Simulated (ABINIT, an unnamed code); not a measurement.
# Sr2H6Os (Fm-3m): one GW calculation in two programs, part 3 of 3

Aim: repeat a many-body step on Sr2H6Os (Fm-3m) in a second program.

ABINIT 10.8.3 and the unnamed code; PBEsol and many-body steps on it, plane waves. Known limits of the many-body steps: not at the basis limit; no spin polarisation; d states lean on the start; no spin-orbit coupling; coarse k mesh.

So far. Step 6 (ABINIT, norm-conserving, contour deformation): Against G0W0 in ABINIT (2×2×2 mesh, 94 bands, screening to 114.3 eV, Godby-Needs plasmon pole), the gap moves by −0.035 eV. Step 7 (unnamed code, norm-conserving, Godby-Needs plasmon pole): Against G0W0 in ABINIT (2×2×2 mesh, 94 bands, screening to 114.3 eV, Godby-Needs plasmon pole), the gap moves by +0.107 eV.

**8. The unnamed code, PAW, contour deformation**

This step: G0W0 on PBEsol, plane waves, PAW.

File input.yaml:

```yaml
crystal:
  lattice:
    - [0.0, 3.81227783, 3.81227783]
    - [3.81227783, 0.0, 3.81227783]
    - [3.81227783, 3.81227783, 0.0]
  atoms:
    - { symbol: Sr, position: [0.75, 0.75, 0.75] }
    - { symbol: Sr, position: [0.25, 0.25, 0.25] }
    - { symbol: H, position: [0.77384759, 0.77384759, 0.22615241] }
    - { symbol: H, position: [0.22615241, 0.77384759, 0.22615241] }
    - { symbol: H, position: [0.77384759, 0.22615241, 0.22615241] }
    - { symbol: H, position: [0.22615241, 0.22615241, 0.77384759] }
    - { symbol: H, position: [0.77384759, 0.22615241, 0.77384759] }
    - { symbol: H, position: [0.22615241, 0.77384759, 0.77384759] }
    - { symbol: Os, position: [0.0, 0.0, 0.0] }
kpoints:
  mp_grid: { grid: [2, 2, 2] }
hamiltonian:
  xc: pbesol
scf:
  occupations: { method: fixed }
gw:
  n_empty_bands: 73
  ecut_chi: 114.29
  qp_bands: [v2, c2]
  qp_kpoints: [[0.0, 0.0, 0.0], [0.5, 0.5, 0.0]]
  screening: { model: contour_deformation }
```

On the command line:

```
$ dft run input.yaml --threads 4 --pin off --max-ram 7372MiB --backend cpu --events-out ev --progress --plain --runs-dir out
```

Numbers of over 12 decimals in the logs are rounded to 6 here.

Log:

```text
[...]
Crystal: 9 atoms, lattice volume = 110.811 Å³
Basis set: ecut = 420 eV, 2109 PW (Γ)
Bands: 30, of which v1, the nominal top of the filled ones, is band 21 counted from 1 (20 counted from 0)
Symmetry: 48 space group operations
[...]
k-points: 3 of 8
[...]
SCF iter   1: F=—  HF=-18334.737189 eV  |F-HF|=—  |Δ(HF+E_count)|=         —  Δρ=5.93e-3  dr2=2.38e-2  ethr=1.77e-3  ⟨swp⟩=5.3  Hψ=381  notcnv=0  defer=17
[...]
SCF iter   7: F=-18334.732084 eV  HF=-18334.732084 eV  |F-HF|=9.31e-9  |Δ(HF+E_count)|=   8.78e-8  Δρ=3.20e-6  dr2=1.75e-8  ethr=2.38e-10  ⟨swp⟩=13.7  Hψ=469  notcnv=0
SCF 1 converged in 7 iterations: F = -18334.732084 eV  dr2 = 1.75e-8
[...]
NSCF: frozen V_eff on 3 k-points
G₀W₀ screening: q 1/3
[... further progress lines ...]
[...]
SCF converged after 7 iterations
Free energy (F): -18334.732084 eV
[...]
Internal energy: -18334.732084 eV  (E = F + TS)
E sigma→0 (E₀):  -18334.732084 eV
Fermi energy:    6.856934 eV
[...]
--- Band table (eV) ---
  k-point 0: bands = [... 17 lower, 4.5099, 6.8569, 6.8569, 6.8569, 10.7834, 10.9067, 10.9067, 14.2377, ... 5 higher]
  k-point 1: bands = [... 17 lower, 5.2343, 6.4745, 6.7626, 6.7626, 10.8022, 10.9731, 10.9731, 11.7025, ... 5 higher]
  k-point 2: bands = [... 17 lower, 5.2080, 6.1507, 6.7930, 6.7930, 9.2041, 10.2230, 11.2885, 11.6241, ... 5 higher]
--- G₀W₀: contour deformation, 6 samples at zero and on the imaginary axis and 1 off it, 8 q-points, 73 empty bands' worth ---
[...]
0    20      6.8569   -23.8380     3.5104   -20.2656  0.7556     6.7950     6.7950  root
     0    21      6.8569   -23.8380     3.5104   -20.2656  0.7556     6.7950     6.7950  root
     0    22     10.7834    -4.9795    -3.7827    -9.6449  0.8155    11.6765    11.6660  root
     0    23     10.9067    -9.3381    -4.1929   -15.0255  0.7947    12.4423    12.4013  root
     2    20      6.7930   -23.5139     3.4739   -19.9977  0.7547     6.7507     6.7507  root
     2    21      6.7930   -23.5139     3.4739   -19.9977  0.7547     6.7507     6.7507  root
     2    22      9.2041   -10.0324    -3.4812   -14.7004  0.8044    10.4091    10.3909  root
     2    23     10.2230    -5.6070    -3.9975   -10.8231  0.8126    11.4634    11.4415  root
```

The job ended after 1.8 s (4 threads of Arm Neoverse V2, shared host; peak memory 0.37 GiB).

This step gave:

| Item | Value |
| --- | --- |
| G0W0 gap on the points computed | 3.596 eV |
| starting gap on the mesh | 2.347 eV |
| Z at the valence top | 0.7556 |
| Z at the conduction bottom | 0.8044 |
| k of the valence top | 0, 0, 0 |
| k of the conduction bottom | 0, -0.5, -0.5 |
| gap by the linearised equation | 3.614 eV |

Against G0W0 in ABINIT (2×2×2 mesh, 94 bands, screening to 114.3 eV, contour deformation), the gap moves by +0.167 eV.

**9. The unnamed code, norm-conserving, contour deformation**

This step: G0W0 on PBEsol, plane waves, norm-conserving pseudopotentials.

input.yaml, as its differences from that of step 8:

```diff
@@ -19,2 +19,3 @@
   xc: pbesol
+  pseudopotentials: { kind: nc, accuracy: standard }
 scf:
@@ -27 +28,4 @@
   screening: { model: contour_deformation }
+  pair_densities: pseudo
+basis:
+  ecutwfc: 897.98
```

Log:

```text
[...]
Crystal: 9 atoms, lattice volume = 110.811 Å³
Basis set: ecut = 897.98 eV, 6855 PW (Γ)
Bands: 30, of which v1, the nominal top of the filled ones, is band 21 counted from 1 (20 counted from 0)
Symmetry: 48 space group operations
[...]
k-points: 3 of 8
[...]
0    22     10.8669    -4.1661    -3.7718    -8.7613  0.8155    11.6993    11.6903  root
     0    23     10.9933    -7.1882    -4.1605   -12.8456  0.7946    12.5315    12.4902  root
     2    20      6.8876   -20.1951     3.4457   -16.8032  0.7544     6.9413     6.9414  root
     2    21      6.8876   -20.1951     3.4457   -16.8032  0.7544     6.9413     6.9414  root
     2    22      9.2881    -7.7755    -3.4769   -12.4814  0.8043    10.5368    10.5171  root
     2    23     10.3133    -4.8062    -3.9569    -9.9408  0.8126    11.5112    11.4909  root
[key lines of the parts left out:]
SCF converged after 9 iterations
Free energy (F): -4713.297814 eV
Fermi energy:    6.950685 eV
```

Run time: 3.1 s. Hardware: 4 threads; peak memory 0.52 GiB; 11 s of CPU time.

This step gave:

```yaml
g0w0_gap_on_the_points_computed: 3.539 eV
starting_gap_on_the_mesh: 2.337 eV
k_of_the_valence_top: 0, 0, 0
k_of_the_conduction_bottom: 0, -0.5, -0.5
gap_by_the_linearised_equation: 3.559 eV
```

Against G0W0 in ABINIT (2×2×2 mesh, 94 bands, screening to 114.3 eV, contour deformation), the gap moves by +0.110 eV.

**10. The runs together**

Times are wall times on the hardware named with each run, good to a factor of about two.

```tsv
run	mesh	bands	screening cutoff (eV)	DFT gap (eV)	gap on the mesh (eV)	direct (eV)	ε∞ used	time
ABINIT, norm-conserving, Godby-Needs plasmon pole	2×2×2	94	114.3	2.319	3.464	3.501	4.35	-
ABINIT, norm-conserving, contour deformation	2×2×2	94	114.3	2.319	3.429	3.465	4.38	-
unnamed code, norm-conserving, Godby-Needs plasmon pole	2×2×2	94	114.29	2.337	3.571	-	4.35	3.1 s
unnamed code, PAW, contour deformation	2×2×2	94	114.29	2.347	3.596	-	4.34	1.8 s
unnamed code, norm-conserving, contour deformation	2×2×2	94	114.29	2.337	3.539	-	4.35	3.1 s
```

**11. Summary of results**

```json
{
 "ABINIT, norm-conserving, Godby-Needs plasmon pole": "3.464 eV",
 "ABINIT, norm-conserving, contour deformation": "3.429 eV",
 "unnamed code, norm-conserving, Godby-Needs plasmon pole": "3.571 eV",
 "unnamed code, PAW, contour deformation": "3.596 eV",
 "unnamed code, norm-conserving, contour deformation": "3.539 eV",
 "known limits": "not at the basis limit; no spin polarisation; d states lean on the start; no spin-orbit coupling; coarse k mesh"
}
```

What this shows: unnamed code, norm-conserving, Godby-Needs plasmon pole lies +0.107 eV from ABINIT, norm-conserving, Godby-Needs plasmon pole; the starts differ by +0.018 eV and the shifts by +0.089 eV. The unnamed code solves the quasiparticle equation for its root while ABINIT linearises it; linearised, the unnamed code gives 3.579 eV, +0.115 eV from ABINIT. The unnamed code, PAW, contour deformation lies +0.167 eV from ABINIT, norm-conserving, contour deformation; the starts differ by +0.028 eV and the shifts by +0.139 eV. The unnamed code solves the quasiparticle equation for its root while ABINIT linearises it; linearised, the unnamed code gives 3.614 eV, +0.185 eV from ABINIT. The unnamed code, norm-conserving, contour deformation lies +0.110 eV from ABINIT, norm-conserving, contour deformation; the starts differ by +0.018 eV and the shifts by +0.092 eV. The unnamed code solves the quasiparticle equation for its root while ABINIT linearises it; linearised, the unnamed code gives 3.559 eV, +0.130 eV from ABINIT. Rows with PAW differ in potentials and in the treatment of core-valence exchange; only pairs with norm-conserving files and the same frequency model test the programs themselves. The unnamed code builds its density on the GW mesh itself and its time holds the whole chain; ABINIT read a density from a denser mesh. Bands and cutoff are finite, so the gap is not at the basis limit. The miss can reach some tenths of an eV and take either sign; the mesh is an error of its own. In the G0W0 runs levels were corrected at 2 k points alone, so a gap called «on the mesh» is the least over those, and an edge elsewhere would be missed. The 2×2×2 mesh is coarse for this cell (its supercell is 11 Å along the shortest edge). The RPA ε∞ on it, from the PBEsol start, is 4.35; such meshes misread the long-range screening, most where the gap is narrow. The runs have no spin polarisation. For a closed low-spin shell that is the natural state; where a d or f shell is open it is a constraint, and the gap is then not the crystal's own. With d states at the gap, one-shot GW leans hard on its start. The many-body steps are scalar-relativistic: spin-orbit coupling is not in them.

[Paths, hosts, dates, memory and timing lines, banners, echoed tables and standing remarks are left out of the program output.]

[Logs are printed without paths, hosts, clocks, repeated set-up lines and the standing remarks that a program may print on its own settings, such as how far it seeks lower states.]

[Runs of the session that timed out or met a known fault of the program may be left out.]

[Hosts, paths, dates, database ids (printed as entryN), source tags and the programs' standing remarks are cut or masked in the printed files.]

[G0W0 gaps are taken among the corrected bands and points alone; a level outside them can change the order at an edge.]

[Where the unnamed code stands beside ABINIT at settings called matched, ABINIT's density can come from a denser mesh and the files from another edition; pairs whose starting gaps differed by over 0.03 eV were left out, so agreement reads better than it is.]
